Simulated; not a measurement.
## As_Al in Al2O3 (R-3c), charge +1

Aim: the structure, spin and electronic states of As_Al in Al2O3 (R-3c) with charge +1. The model is a cell of 80 host atoms with 1 Al taken out and 1 As put in.

Calculated with an electronic-structure code; plane-wave PAW DFT, PBEsol; relaxation and single points of a defect supercell at fixed charge in a uniform background.

### 1. The starting structure

The cell holds 80 atoms: 31 Al, 1 As and 48 O. Cell: a = 10.278 Å, b = 10.278 Å, c = 10.278 Å, α = 55.3°, β = 55.3°, γ = 55.3°. It derives from Al2O3 (space group R-3c). Nearest the centre at fractional (0.426, 0.426, 0.426): As2 at 0.00 Å, O49 at 1.86 Å, O20 at 1.86 Å, O26 at 1.86 Å, O47 at 1.97 Å, O25 at 1.97 Å, O18 at 1.97 Å, Al1 at 2.66 Å. The cell carries charge +1.

Screening for the image-charge correction: ε∞ = (3.29, 3.29, 3.26), ε0 = (9.66, 9.66, 11.75), from a response run on this crystal (DFPT, PBEsol) at that run's own cell.

The cell's shortest repeat is 9.5 Å.

The total moment is held at 1 μB.

### 2. Geometry, PBEsol

Random displacements of about 0.05 Å break the site symmetry at the start, so that the relaxation can reach a distorted minimum if there is one. Forces are taken at one point at (¼, ¼, ¼). The cell holds 1 electron fewer than the neutral one, with a uniform background that keeps it neutral on the whole. The electron count is odd, so at least one spin is unpaired; this run locks the moment at 1 μB.

The input, qp1_M1.relax/input.yaml:

```yaml
crystal:
  lattice:
    - [4.77330533, 2.75586912, 8.67524507]
    - [-4.77330533, 2.75586912, 8.67524507]
    - [0.0, -5.51173823, 8.67524507]
  atoms:
    - { symbol: Al, position: [0.3239766, 0.3239766, 0.3239766] }
    - { symbol: As, position: [0.4260234, 0.4260234, 0.4260234] }
    - { symbol: Al, position: [0.0739766, 0.0739766, 0.0739766] }
    - { symbol: Al, position: [0.1760234, 0.1760234, 0.1760234] }
    - { symbol: O, position: [0.22208415, 0.02791585, 0.375] }
    - { symbol: O, position: [0.47208415, 0.125, 0.27791585] }
    - { symbol: O, position: [0.02791585, 0.375, 0.22208415] }
    - { symbol: O, position: [0.375, 0.22208415, 0.02791585] }
    - { symbol: O, position: [0.125, 0.27791585, 0.47208415] }
    - { symbol: O, position: [0.27791585, 0.47208415, 0.125] }
    - { symbol: Al, position: [0.3239766, 0.3239766, 0.8239766] }
    - { symbol: Al, position: [0.4260234, 0.4260234, 0.9260234] }
    - { symbol: Al, position: [0.0739766, 0.0739766, 0.5739766] }
    - { symbol: Al, position: [0.1760234, 0.1760234, 0.6760234] }
    - { symbol: O, position: [0.22208415, 0.02791585, 0.875] }
    - { symbol: O, position: [0.47208415, 0.125, 0.77791585] }
    - { symbol: O, position: [0.02791585, 0.375, 0.72208415] }
    - { symbol: O, position: [0.375, 0.22208415, 0.52791585] }
    - { symbol: O, position: [0.125, 0.27791585, 0.97208415] }
    - { symbol: O, position: [0.27791585, 0.47208415, 0.625] }
    - { symbol: Al, position: [0.3239766, 0.8239766, 0.3239766] }
    - { symbol: Al, position: [0.4260234, 0.9260234, 0.4260234] }
    - { symbol: Al, position: [0.0739766, 0.5739766, 0.0739766] }
    - { symbol: Al, position: [0.1760234, 0.6760234, 0.1760234] }
    - { symbol: O, position: [0.22208415, 0.52791585, 0.375] }
    - { symbol: O, position: [0.47208415, 0.625, 0.27791585] }
    - { symbol: O, position: [0.02791585, 0.875, 0.22208415] }
    - { symbol: O, position: [0.375, 0.72208415, 0.02791585] }
    - { symbol: O, position: [0.125, 0.77791585, 0.47208415] }
    - { symbol: O, position: [0.27791585, 0.97208415, 0.125] }
    - { symbol: Al, position: [0.3239766, 0.8239766, 0.8239766] }
    - { symbol: Al, position: [0.4260234, 0.9260234, 0.9260234] }
    - { symbol: Al, position: [0.0739766, 0.5739766, 0.5739766] }
    - { symbol: Al, position: [0.1760234, 0.6760234, 0.6760234] }
    - { symbol: O, position: [0.22208415, 0.52791585, 0.875] }
    - { symbol: O, position: [0.47208415, 0.625, 0.77791585] }
    - { symbol: O, position: [0.02791585, 0.875, 0.72208415] }
    - { symbol: O, position: [0.375, 0.72208415, 0.52791585] }
    - { symbol: O, position: [0.125, 0.77791585, 0.97208415] }
    - { symbol: O, position: [0.27791585, 0.97208415, 0.625] }
    - { symbol: Al, position: [0.8239766, 0.3239766, 0.3239766] }
    - { symbol: Al, position: [0.9260234, 0.4260234, 0.4260234] }
    - { symbol: Al, position: [0.5739766, 0.0739766, 0.0739766] }
    - { symbol: Al, position: [0.6760234, 0.1760234, 0.1760234] }
    - { symbol: O, position: [0.72208415, 0.02791585, 0.375] }
    - { symbol: O, position: [0.97208415, 0.125, 0.27791585] }
    - { symbol: O, position: [0.52791585, 0.375, 0.22208415] }
    - { symbol: O, position: [0.875, 0.22208415, 0.02791585] }
    - { symbol: O, position: [0.625, 0.27791585, 0.47208415] }
    - { symbol: O, position: [0.77791585, 0.47208415, 0.125] }
    - { symbol: Al, position: [0.8239766, 0.3239766, 0.8239766] }
    - { symbol: Al, position: [0.9260234, 0.4260234, 0.9260234] }
    - { symbol: Al, position: [0.5739766, 0.0739766, 0.5739766] }
    - { symbol: Al, position: [0.6760234, 0.1760234, 0.6760234] }
    - { symbol: O, position: [0.72208415, 0.02791585, 0.875] }
    - { symbol: O, position: [0.97208415, 0.125, 0.77791585] }
    - { symbol: O, position: [0.52791585, 0.375, 0.72208415] }
    - { symbol: O, position: [0.875, 0.22208415, 0.52791585] }
    - { symbol: O, position: [0.625, 0.27791585, 0.97208415] }
    - { symbol: O, position: [0.77791585, 0.47208415, 0.625] }
    - { symbol: Al, position: [0.8239766, 0.8239766, 0.3239766] }
    - { symbol: Al, position: [0.9260234, 0.9260234, 0.4260234] }
    - { symbol: Al, position: [0.5739766, 0.5739766, 0.0739766] }
    - { symbol: Al, position: [0.6760234, 0.6760234, 0.1760234] }
    - { symbol: O, position: [0.72208415, 0.52791585, 0.375] }
    - { symbol: O, position: [0.97208415, 0.625, 0.27791585] }
    - { symbol: O, position: [0.52791585, 0.875, 0.22208415] }
    - { symbol: O, position: [0.875, 0.72208415, 0.02791585] }
    - { symbol: O, position: [0.625, 0.77791585, 0.47208415] }
    - { symbol: O, position: [0.77791585, 0.97208415, 0.125] }
    - { symbol: Al, position: [0.8239766, 0.8239766, 0.8239766] }
    - { symbol: Al, position: [0.9260234, 0.9260234, 0.9260234] }
    - { symbol: Al, position: [0.5739766, 0.5739766, 0.5739766] }
    - { symbol: Al, position: [0.6760234, 0.6760234, 0.6760234] }
    - { symbol: O, position: [0.72208415, 0.52791585, 0.875] }
    - { symbol: O, position: [0.97208415, 0.625, 0.77791585] }
    - { symbol: O, position: [0.52791585, 0.875, 0.72208415] }
    - { symbol: O, position: [0.875, 0.72208415, 0.52791585] }
    - { symbol: O, position: [0.625, 0.77791585, 0.97208415] }
    - { symbol: O, position: [0.77791585, 0.97208415, 0.625] }
  host:
    repeats: [2, 2, 2]
    atoms:
      - { symbol: Al, position: [0.6479532, 0.6479532, 0.6479532] }
      - { symbol: Al, position: [0.8520468, 0.8520468, 0.8520468] }
      # ... 8 more atoms of the perfect host
total_charge: 1
basis:
  ecutwfc: 420
  xc_grid: 2
hamiltonian:
  xc: pbesol
  pseudopotentials: { kind: paw, paw: { folder: soft_1 }, xc_functional: pbe }
kpoints:
  mp_grid: { grid: [1, 1, 1], shift: [0.25, 0.25, 0.25] }
magnetization:
  spin_polarized: true
  initial_magnetization: 1
  spin_locking: { lock_magnetization: hard }
scf:
  occupations: { method: fixed }
  max_iter: 100
output:
  forces: true
  charged_corrections:
    epsilon: [3.29, 3.29, 3.26]
    static_epsilon: [9.66, 9.66, 11.75]
    defect_position: [0.426023, 0.426023, 0.426023]
relax:
  f_tol: 0.02
  max_steps: 80
  random_displacement: { amplitude: 0.05, seed: 3128 }
checkpoint:
  write: "../qp1_M1.relax.run"
  compress: false
  write_wavefunctions: true
  write_every: 100000
```

The run is started by

```bash
> dft run input.yaml --threads 4 --pin off --max-ram 7536MiB --backend cpu --events-out ev --progress --plain --runs-dir out
```

Numbers of over 12 decimals in the logs are rounded to 6 here.

The log of the run:

```text
[... repeated set-up lines and file paths are left out, and long positions are rounded to six places ...]
Engine: dft, aarch64-unknown-linux-gnu
Pseudopotentials: kind: paw
Pseudopotential: Al, paw, valence charge 3, recommended cutoff 420 eV (normal), soft_1/Al.paw
Pseudopotential: As, paw, valence charge 15, recommended cutoff 420 eV (normal), soft_1/As.paw
Pseudopotential: O, paw, valence charge 6, recommended cutoff 420 eV (normal), soft_1/O.paw
Functional definition: PBEsol
  exchange = pbesol_x
  correlation = pbesol_c
Crystal: 80 atoms, lattice volume = 684.717 Å³
Basis set: ecut = 420 eV, 13355 PW (Γ), exchange–correlation on 144×144×144 points (8 copies of the dense FFT grid, shifted against one another)
Bands: 278, of which v1, the nominal top of the filled ones, is band 198 counted from 1 (197 counted from 0)
Symmetry: 1 space group operations
k-points: 1
Non-local potential: Al, projectors of the file, l = 0: 2, l = 1: 2, l = 2: 1
Non-local potential: As, projectors of the file, l = 0: 2, l = 1: 2, l = 2: 3, l = 3: 1
Non-local potential: O, projectors of the file, l = 0: 2, l = 1: 2, l = 2: 1
PAW form: soft (Blöchl's): semilocal exchange-correlation on the pseudo side does not see the compensation charge
PAW frozen core: Al, regenerated for the run's functional, and the local potential with it (the file was generated under x = pbe(κ = 0.804, μ = 0.219515), c = pbe(β = 0.066725))
PAW frozen core: As, regenerated for the run's functional, and the local potential with it (the file was generated under x = pbe(κ = 0.804, μ = 0.219515), c = pbe(β = 0.066725))
PAW frozen core: O, regenerated for the run's functional, and the local potential with it (the file was generated under x = pbe(κ = 0.804, μ = 0.219515), c = pbe(β = 0.066725))
PAW one-centre angular grid: Al, 110 points (default); XC on 64 Gauss nodes
PAW one-centre angular grid: As, 590 points (default); XC on 64 Gauss nodes
PAW one-centre angular grid: O, 110 points (default); XC on 64 Gauss nodes
Initial density: superposition of atomic densities (chi_scale 0.1, normalization cell, long waves kept (reshape's long-wave potential 0.32 eV rms))
Starting moments: Σ|m| = 1 μB on 80 of 80 sites
Initial wavefunctions: pseudopotential atomic-orbital guess
Functional: x = pbesol(κ = 0.804, μ = 0.123457), c = pbesol(β = 0.046)
SCF iter   1: F=—  HF=-48147.501974 eV  |F-HF|=—  |Δ(HF+E_count)|=         —  Δρ=6.13e-2 (↑6.10e-2 ↓6.13e-2)  dr2=9.54e1  dr2_m=1.79e-1  M=1.000 μB ∫|m|=1.042 μB  β_m=0.30  ethr=3.10e-3  ⟨swp⟩=5.0  Hψ=1798  notcnv=0  defer=154
preconditioner: auto → Resta (q_TF=auto, 2.489 Å⁻¹)  ε∞=3.3  [insulator: Δε(μ)=2.904 eV  Ē_g=18.196 eV  n_scr=174 (ndim 8)  ℏωp=27.8 eV  f_vac=0.000  ε∞_Penn≈3.3]
spin=Collinear: Resta preconditioning applied to the charge; magnetization (m = ρ↑ − ρ↓) channel mixes plain (no charge-response kernel on spin).
SCF iter   2: F=—  HF=-48126.758886 eV  |F-HF|=—  |Δ(HF+E_count)|=    2.07e1  Δρ=3.02e-2 (↑2.99e-2 ↓3.02e-2)  dr2=2.40e1  dr2_m=8.77e-2  M=1.000 μB ∫|m|=1.042 μB  β_m=0.43  ethr=3.10e-3  ⟨swp⟩=2.0  Hψ=932  notcnv=0  defer=151
SCF iter   3: F=—  HF=-48120.204974 eV  |F-HF|=—  |Δ(HF+E_count)|=    6.55e0  Δρ=1.28e-2 (↑1.26e-2 ↓1.28e-2)  dr2=2.22e0  dr2_m=1.39e-2  M=1.000 μB ∫|m|=1.059 μB  β_m=0.70  ethr=3.10e-3  ⟨swp⟩=2.0  Hψ=792  notcnv=0  defer=156
SCF iter   4: F=—  HF=-48119.756504 eV  |F-HF|=—  |Δ(HF+E_count)|=   4.48e-1  Δρ=1.02e-3 (↑1.02e-3 ↓1.01e-3)  dr2=1.87e-2  dr2_m=7.41e-5  M=1.000 μB ∫|m|=1.084 μB  β_m=0.72  ethr=5.61e-4  ⟨swp⟩=2.0  Hψ=972  notcnv=0  defer=157
SCF iter   5: F=—  HF=-48119.761212 eV  |F-HF|=—  |Δ(HF+E_count)|=   4.71e-3  Δρ=5.16e-4 (↑5.01e-4 ↓5.16e-4)  dr2=4.93e-3  dr2_m=1.27e-5  M=1.000 μB ∫|m|=1.086 μB  β_m=0.70  ethr=4.73e-6  ⟨swp⟩=3.0  Hψ=809  notcnv=0  defer=157
SCF iter   6: F=—  HF=-48119.762113 eV  |F-HF|=—  |Δ(HF+E_count)|=   9.01e-4  Δρ=2.03e-4 (↑2.02e-4 ↓2.03e-4)  dr2=7.82e-4  dr2_m=3.51e-6  M=1.000 μB ∫|m|=1.086 μB  β_m=0.73  ethr=1.25e-6  ⟨swp⟩=2.0  Hψ=805  notcnv=0  defer=157
SCF iter   7: F=—  HF=-48119.762320 eV  |F-HF|=—  |Δ(HF+E_count)|=   2.07e-4  Δρ=5.94e-5 (↑5.67e-5 ↓5.94e-5)  dr2=8.21e-5  dr2_m=2.44e-7  M=1.000 μB ∫|m|=1.086 μB  β_m=0.70  ethr=1.98e-7  ⟨swp⟩=2.0  Hψ=802  notcnv=0  defer=157
SCF iter   8: F=—  HF=-48119.762350 eV  |F-HF|=—  |Δ(HF+E_count)|=   3.00e-5  Δρ=2.06e-5 (↑2.06e-5 ↓1.99e-5)  dr2=1.20e-5  dr2_m=2.63e-8  M=1.000 μB ∫|m|=1.086 μB  β_m=0.77  ethr=2.53e-9  ⟨swp⟩=4.0  Hψ=1634  notcnv=0
SCF iter   9: F=-48119.762354 eV  HF=-48119.762355 eV  |F-HF|=9.61e-7  |Δ(HF+E_count)|=   5.12e-6  Δρ=9.10e-6 (↑9.05e-6 ↓9.10e-6)  dr2=1.81e-6  dr2_m=1.03e-9  M=1.000 μB ∫|m|=1.086 μB  ethr=2.53e-9  ⟨swp⟩=3.0  Hψ=1354  notcnv=0
SCF 1 converged in 9 iterations: F = -48119.762354 eV  dr2 = 1.81e-6
  greatest PAW one-centre occupation: 1.000 electrons in one spin orbital (limit 2), on the As atom at site 1 (counted from 0), in its partial waves of l = 2
relax step   1: F+E_penalty+E_count = -48119.76235423 eV  Δ(F+E_penalty+E_count) = +0.000e0 eV  max|allowed force component| = 2.833e0 eV/Å  Δτ_max = 0.0000 Å  (9 SCF iters, dr2 threshold 1.00e-5 eV, accepted)
[... the SCF cycles and remarks between the steps are left out from here to the last step ...]
relax step   2: F+E_penalty+E_count = -48121.58926129 eV  Δ(F+E_penalty+E_count) = -1.827e0 eV  max|allowed force component| = 1.486e0 eV/Å  Δτ_max = 0.0566 Å  (6 SCF iters, dr2 threshold 1.00e-4 eV, accepted)
relax step   3: F+E_penalty+E_count = -48122.44235265 eV  Δ(F+E_penalty+E_count) = -8.531e-1 eV  max|allowed force component| = 1.367e-1 eV/Å  Δτ_max = 0.0644 Å  (6 SCF iters, dr2 threshold 1.00e-4 eV, accepted)
relax step   4: F+E_penalty+E_count = -48122.45153867 eV  Δ(F+E_penalty+E_count) = -9.186e-3 eV  max|allowed force component| = 5.735e-2 eV/Å  Δτ_max = 0.0157 Å  (6 SCF iters, dr2 threshold 1.17e-6 eV, accepted)
SCF iter   1: F=—  HF=-48122.451730 eV  |F-HF|=—  |Δ(HF+E_count)|=         —  Δρ=1.68e-4 (↑1.38e-4 ↓1.68e-4)  dr2=4.11e-4  dr2_m=2.22e-5  M=1.000 μB ∫|m|=1.092 μB  β_m=0.30  ethr=7.32e-7  ⟨swp⟩=4.0  Hψ=1089  notcnv=0  defer=157
SCF iter   2: F=—  HF=-48122.451655 eV  |F-HF|=—  |Δ(HF+E_count)|=   7.58e-5  Δρ=1.14e-4 (↑9.02e-5 ↓1.14e-4)  dr2=1.71e-4  dr2_m=1.18e-5  M=1.000 μB ∫|m|=1.092 μB  β_m=0.56  ethr=1.04e-7  ⟨swp⟩=1.5  Hψ=575  notcnv=0  defer=155
SCF iter   3: F=—  HF=-48122.451620 eV  |F-HF|=—  |Δ(HF+E_count)|=   3.48e-5  Δρ=2.11e-5 (↑2.11e-5 ↓1.90e-5)  dr2=9.30e-6  dr2_m=6.62e-7  M=1.000 μB ∫|m|=1.092 μB  β_m=0.57  ethr=4.33e-8  ⟨swp⟩=2.0  Hψ=802  notcnv=0  defer=155
SCF iter   4: F=—  HF=-48122.452080 eV  |F-HF|=—  |Δ(HF+E_count)|=   4.61e-4  Δρ=9.44e-6 (↑7.19e-6 ↓9.44e-6)  dr2=1.16e-6  dr2_m=6.02e-8  M=1.000 μB ∫|m|=1.092 μB  β_m=0.72  ethr=2.36e-9  ⟨swp⟩=2.0  Hψ=774  notcnv=0  defer=150
SCF iter   5: F=—  HF=-48122.452080 eV  |F-HF|=—  |Δ(HF+E_count)|=   1.02e-7  Δρ=3.24e-6 (↑3.24e-6 ↓2.57e-6)  dr2=1.73e-7  dr2_m=1.96e-9  M=1.000 μB ∫|m|=1.092 μB  β_m=0.65  ethr=2.94e-10  ⟨swp⟩=2.0  Hψ=792  notcnv=0  defer=150
iter 6 did not close the SCF: its close was put off for a magnetic moment that had not settled (scf_convergence_deferred on its scf_iter line)
SCF iter   6: F=-48122.452080 eV  HF=-48122.452080 eV  |F-HF|=1.15e-9  |Δ(HF+E_count)|=   4.06e-8  Δρ=8.09e-7 (↑8.09e-7 ↓7.65e-7)  dr2=8.99e-9  dr2_m=8.99e-10  M=1.000 μB ∫|m|=1.092 μB  β_m=0.82  ethr=2.53e-11  ⟨swp⟩=4.0  Hψ=1356  notcnv=0
SCF iter   7: F=-48122.452080 eV  HF=-48122.452080 eV  |F-HF|=1.63e-9  |Δ(HF+E_count)|=   3.70e-9  Δρ=3.06e-7 (↑3.06e-7 ↓2.84e-7)  dr2=1.72e-9  dr2_m=2.62e-11  M=1.000 μB ∫|m|=1.092 μB  ethr=2.28e-12  ⟨swp⟩=1.0  Hψ=1365  notcnv=0
SCF 5 converged in 7 iterations: F = -48122.452080 eV  dr2 = 1.72e-9
relax step   5: F+E_penalty+E_count = -48122.45208014 eV  Δ(F+E_penalty+E_count) = -5.415e-4 eV  max|allowed force component| = 6.815e-3 eV/Å  Δτ_max = 0.0038 Å  (7 SCF iters, accepted)
NSCF: frozen V_eff on 1 k-points
the band table was solved once a step of the walk had ended and its energy, with any forces and stress, was formed, with the checks that follow a solve (2849 applications of the Hamiltonian). They found nothing against the state; [...]
SCF converged after 7 iterations
Stability checked in part: among states of this total moment the steps that led to this state did not find it unstable. No probe was made; neither looks for a lower state of another moment (fixed_total_moment; see scf.lower_state_search)
Magnetization: 1.0000 μB (198.0000 up, 197.0000 down)
Absolute magnetization: 1.0717 μB (∫|ρ↑−ρ↓|, with the PAW one-centre terms)
Spin contamination: 0.0007 ħ² per cell (⟨S²⟩ above its minimum at these occupations)
Per-site moments (μB) at R_I (Å): [(-0.000324544, 0.758353), (0.185949, 0.797206), (0.000223306, 0.767659), [... 77 left out ...]
Free energy (F): -48122.452080 eV
Harris-Foulkes:  -48122.452080 eV  (|F-HF|=1.63e-9)
Internal energy: -48122.452080 eV  (E = F + TS)
E sigma→0 (E₀):  -48122.452080 eV
Fermi energy:    10.112810 (↑ 10.112810, ↓ 7.633740) eV
--- Per-component energies (eV) ---
  E_band       = 229.455504
  E_kinetic    = 9150.475386
  E_local      = -18247.865030  (includes V_loc(G=0)·N_el)
  E_nonlocal   = 2427.991602
  E_hartree    = 7340.724268
  E_xc         = -4702.226170
  E_vxc        = -5445.392159  (∫ρ·V_xc dr)
  E_paw        = -23693.730962  (= ΣΔE_a)
  E_vpaw       = -2337.239340  (= ΣTr[D̂ρ^β])
  E_aug_tail   = 0.037954  (compensation charges beyond the density's cutoff)
  E_ewald      = -20401.112689
  E_core_change = 3.253561  (= ΣΔE_core)
  E_smearing   = -0.000000  (= −TS)
  E_closure    = -0.000000  (closes the sum)
  E_deformation_potential = 18.670996  (in the stress; not in F)
  Σ components = -48122.452080   (vs F -48122.452080, Δ=0.00e0)
--- Forces (eV/Å), atoms counted from 1 ---
  atom   1  Al    -0.00031731    -0.00043206    -0.00324452
  atom   2  As    -0.00086449     0.00158805     0.00681545
  [... 15 atoms left out ...]
  atom  18  O     -0.00021220    -0.00015534    -0.00127669
  [... 1 atom left out ...]
  atom  20  O     -0.00063509     0.00146544     0.00036126
  [... 4 atoms left out ...]
  atom  25  O      0.00046916    -0.00001330    -0.00123784
  atom  26  O      0.00179394    -0.00078010     0.00013733
  [... 20 atoms left out ...]
  atom  47  O     -0.00014835    -0.00038013    -0.00052051
  [... 1 atom left out ...]
  atom  49  O     -0.00000415    -0.00138947     0.00074724
  [... 3 atoms left out ...]
  atom  53  Al     0.00278736    -0.00038926    -0.00139860
  [... 9 atoms left out ...]
  atom  63  Al    -0.00134935     0.00320655    -0.00131276
  [... 17 atoms left out ...]
  max |Σ_I F_I| component: 1.51e-5 eV/Å
--- Charged-cell corrections in eV (Makov–Payne, q = +1.000 e, ε = [9.660, 9.660, 11.750]) ---
  F (periodic)     = -48122.452080  (uncorrected; the corrections below are reported, never added to it)
  E_corr1          = +0.228800  (monopole, q²α_M/2ε̄L, of the cell on which ε is isotropic)
  F Makov-Payne    = -48122.223280  (F + E_corr1; no measured alignment; for a localised charge, not one spread in a band: unchecked)
  no potential alignment in this run, which stands beside a crystal: run the host's input off dft write-host-input, and read the two finished runs by dft place-levels (neither reads a slab, a wire or a sheet, whose cell leaves a vacuum)
--- Band table (eV) ---
  k-point 0 ↑: bands = ["-27.5832", "-27.5832", "-27.5725", "-27.5654", [... 270 left out ...] "20.6147", "20.6832", "20.7134", "20.7957"]
  k-point 0 ↓: bands = ["-27.4870", "-27.4870", "-27.4665", "-27.4641", [... 270 left out ...] "20.6281", "20.7003", "20.7269", "20.8091"]
--- Relaxed structure (5 steps of the walk, 5 accepted, 0 SCFs on fresh bases) ---
  F+E_penalty+E_count = -48122.45208014 eV   max|allowed force component| = 6.815e-3 eV/Å
  atoms:
    - { symbol: Al, position: [0.321183, 0.322065, 0.321580] }
    - { symbol: As, position: [0.426428, 0.427291, 0.426858] }
    [... 15 atoms left out ...]
    - { symbol: O, position: [0.377561, 0.216539, 0.527417] }
    [... 1 atom left out ...]
    - { symbol: O, position: [0.269149, 0.471328, 0.635147] }
    [... 4 atoms left out ...]
    - { symbol: O, position: [0.215652, 0.527887, 0.377964] }
    - { symbol: O, position: [0.470463, 0.635620, 0.269546] }
    [... 20 atoms left out ...]
    - { symbol: O, position: [0.527004, 0.378432, 0.216061] }
    [... 1 atom left out ...]
    - { symbol: O, position: [0.634725, 0.270031, 0.470870] }
    [... 3 atoms left out ...]
    - { symbol: Al, position: [0.577939, 0.066305, 0.577083] }
    [... 9 atoms left out ...]
    - { symbol: Al, position: [0.576667, 0.578805, 0.065852] }
    [... 17 atoms left out ...]
```

It took 94 s on 4 threads of Arm Neoverse V1, shared host; peak memory 2.3 GiB; 6.1 min of CPU time.

Step by step:

```
step  energy less that of the first step (eV)  largest force component (eV/Å)
   1                                   0.0000                          2.8331
   2                                  -1.8269                          1.4857
   3                                  -2.6800                          0.1367
   4                                  -2.6892                          0.0573
   5                                  -2.6897                          0.0068
```

The atoms that moved most (Å, from the sites as typed, ahead of the random displacement, the mean shift of all atoms taken out):

```
atom      dx      dy      dz  length
 O26  -0.054   0.071   0.004   0.089
 O20  -0.034  -0.082   0.004   0.089
 O49   0.088   0.012   0.004   0.089
Al53   0.060  -0.028  -0.007   0.066
Al33  -0.054  -0.038  -0.007   0.066
Al63  -0.006   0.065  -0.007   0.066
 Al1   0.000   0.000  -0.063   0.063
 O47  -0.017   0.040  -0.032   0.054
```

The largest force component ends at 0.0068 eV/Å, within the tolerance of 0.02 eV/Å. The energy fell by 2.69 eV, counted from the randomly displaced start.

Neighbours of As2 at the end:

```
atom  distance (Å)
 O49         1.933
 O20         1.933
 O26         1.933
 O18         2.028
 O25         2.028
 O47         2.028
 Al1         2.739
Al53         2.868
Al33         2.868
Al63         2.868
```

(Continued in part 2 of 2.)

[Logs are printed without paths, hosts, clocks, repeated set-up lines and the standing remarks that a program may print on its own settings, such as how far it seeks lower states.]

[Hosts, paths, dates, database ids (printed as entryN), source tags and the programs' standing remarks are cut or masked in the printed files.]

[A defect's name tells the site on which it was built; relaxed atoms can leave that site.]

[For some hosts the program warned that the k-mesh of the response run may be too coarse for force constants and the static dielectric constant; such warnings are not shown here.]
